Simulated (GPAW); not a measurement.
# Cs2MnCl4: exchange couplings by hand from total energies

Aim: get Heisenberg couplings of Cs2MnCl4 from the energies of collinear orders, with pencil and paper, and test them on an order left out of the fit.

Calculated with GPAW 26.7.0; PBE with U = 4 eV on Mn d; plane waves with GPAW's PAW setups, scalar-relativistic.

## Step 1: Starting point

The structure is tetragonal, space group I4/mmm (No. 139). The conventional cell has a = 5.140 Å, b = 5.140 Å, c = 16.991 Å, α = 90.00°, β = 90.00°, γ = 90.00°. Nearest to Cs lie 9 Cl at 3.54 to 3.64 Å. Nearest to Mn lie 6 Cl at 2.52 to 2.57 Å. Nearest to Cl lie 1 Mn at 2.52 Å and 5 Cs at 3.54 to 3.64 Å. Nearest to Cl lie 2 Mn at 2.57 Å and 4 Cs at 3.54 Å. Farther neighbours and most contacts between anions are not listed.

The cell comes from a database of computed structures and need not be the stable phase.

## Step 2: The parallel order

All energies count from this run. A Hubbard term is added for the open shell, at a value in common use.

File order1.py:

```python
import json
import numpy as np
from ase import Atoms
from ase.parallel import paropen, parprint
from gpaw import GPAW

atoms = Atoms(['Cs', 'Cs', 'Mn', 'Cl', 'Cl', 'Cl', 'Cl'],
    cell=[[-2.5700922, 2.5700922, 8.49526363],
         [2.5700922, -2.5700922, 8.49526363],
         [2.5700922, 2.5700922, -8.49526363]],
    scaled_positions=[[0.35680237, 0.35680237, 0.0],
         [0.64319763, 0.64319763, 0.0],
         [0.0, 0.0, 0.0],
         [0.14851581, 0.14851581, 0.0],
         [0.85148419, 0.85148419, 0.0],
         [0.5, 0.0, 0.5],
         [0.0, 0.5, 0.5]],
    pbc=True,
    magmoms=[0.0, 0.0, 4.5, 0.0, 0.0, 0.0, 0.0])
atoms.calc = GPAW(mode={'name': 'pw', 'ecut': 550},
    xc='PBE',
    kpts={'size': (6, 6, 6), 'gamma': True},
    occupations={'name': 'fermi-dirac', 'width': 0.05},
    convergence={'density': 1e-05, 'energy': 1e-05},
    maxiter=200,
    setups={'Mn': ':d,4.0'},
    symmetry={'tolerance': 1e-4},
    txt='order1.txt')
e = atoms.get_potential_energy(force_consistent=True)
res = {'free_energy': e, 'energy_sigma0': atoms.get_potential_energy(), 'fermi_energy': atoms.calc.get_fermi_level()}
res['moments'] = atoms.get_magnetic_moments().tolist()
res['total'] = atoms.get_magnetic_moment()
parprint('site moments (muB):', np.round(res['moments'], 3))
parprint(f"total moment: {res['total']:.3f} muB")
parprint(f'free energy: {e:.6f} eV')
atoms.calc.write('order1.gpw')
n = atoms.calc.get_pseudo_density()
up, down = (atoms.calc.get_pseudo_density(spin=i) for i in (0, 1))
np.savez('grids.npz', density=n, spin=up - down)
with paropen('results.json', 'w') as f:
    json.dump(res, f)
```

Run with:

```bash
> OMP_NUM_THREADS=1 mpirun -n 4 gpaw python order1.py > order1.log
```

Numbers of over 12 decimals in the logs are rounded to 6 here.

Log:

```text
UserWarning: The angles between your unit-cell vectors are 147.7, 147.7 and 46.3 degrees.  Results may be wrong!  Please Niggli-reduce your unit-cell so that the angles are closer to 90 degrees:

  from ase.build import niggli_reduce
  niggli_reduce(atoms)

[...]
|         36 |         8.879 |     0.000 |         8.886 |     0.000 |
|         37 |        11.222 |     0.000 |         9.115 |     0.000 |
|         38 |        11.455 |     0.000 |        11.256 |     0.000 |

Gap: 3.499 eV
Transition (v -> c):
  (s=0, k=15, n=32, [0.33, 0.33, 0.17]) -> (s=0, k=0, n=33, [0.00, 0.00, 0.00])
Direct/indirect transitions are different
Direct gap: 4.749 eV
Transition at: (s=0->1, k=9, n=32, [0.33, -0.17, 0.17])

[key lines of the parts left out:]
Free energy:     -29.774145
Converged in 11 steps
dipole moment: (-53.751632, -53.751632, 77.061393)  # |e|*Ang
Fermi level: 4.177
```

Run time: 3.1 min. Hardware: 4 MPI ranks of Arm Neoverse V1, shared host; peak memory 1.8 GiB.

The program warns that the cell vectors are strongly skewed. A reduced cell would be the safer input.

Spin moment in the augmentation sphere by atom:

```
atom  spin moment in the augmentation sphere (μB)
 Cs1                                         0.00
 Cs2                                         0.00
 Mn3                                         4.53
 Cl4                                         0.01
 Cl5                                         0.01
 Cl6                                         0.02
 Cl7                                         0.02
```

This step gave:

```
magnetization : 5.000 μB
final state   : ferromagnetic
```

After 11 cycles the largest moment stands at 4.53 μB.

## Step 3: The orders used for the fit

The other orders were run with the same settings, on meshes that hold the same points. Free energies (smearing 0.05 eV, its entropy term included) are divided by the number of Mn atoms; q is in fractions of the reciprocal vectors of the first run's cell.

```
            order  atoms   mesh  free energy (eV)  eV per Mn  largest moment (μB)
              F +      7  6×6×6          -29.7741   -29.7741                 4.53
AF q=(0,0,1/2) +-     14  6×6×3          -59.5872   -29.7936                 4.50
```

## Step 4: Counting neighbours

With E = −Σ J e_i·e_j over ordered pairs of unit vectors, turning a neighbour from parallel to opposed costs 2J a Mn atom. So an order lies 2 Σ n J over the parallel one, n being the opposed neighbours in each shell.

```
shell  distance (Å)  neighbours  opposed in AF q=(0,0,1/2) +-  opposed in AF q=(0,1/2,0) +-
   J1          5.14           4                             4                             2
   J2          7.27           4                             0                             4
```

Only J1 is kept.

## Step 5: Solving

```
2 × 4 × J1 = -19.47 meV    (AF q=(0,0,1/2) +-)
J1 = -2.43 meV
```

## Step 6: The test

The couplings now give the orders that were left out:

```
2 × 2 × (-2.43) = -9.72 meV    (AF q=(0,1/2,0) +-)
```

The runs themselves:

```
            order  atoms   mesh  free energy (eV)  eV per Mn  largest moment (μB)  over the parallel order (meV)  foretold (meV)
AF q=(0,1/2,0) +-     14  6×3×6          -59.5693   -29.7846                 4.52                         -10.48           -9.72
```

## Step 7: Outcome

```yaml
j1_mn_mn_at_5p14_a: -2.43 meV
largest_miss_on_the_orders_left_out: 0.76 meV
```

In words: The model misses the order left out by 0.76 meV, 3.9 % of the span of the orders, so it holds on this test. The first dropped shell that the test feels is J2 at 7.27 Å. The site moments spread by 0.62 % over the orders. The couplings are effective ones: further shells with opposed neighbours are folded into them or show in the miss. No mean-field temperature is given: it needs a model that holds, an unfrustrated order and couplings in all three dimensions.

[Logs and program files are shortened in this print: banners, set-up blocks, solver, clock and traceback lines can be left out without a mark of their own.]

[Logs are printed without paths, hosts, clocks, repeated set-up lines and the standing remarks that a program may print on its own settings, such as how far it seeks lower states.]

[Hosts, paths, dates, database ids (printed as entryN), source tags and the programs' standing remarks are cut or masked in the printed files.]

[Where a cell is said to come from a database of computed structures, the database is the Materials Project.]
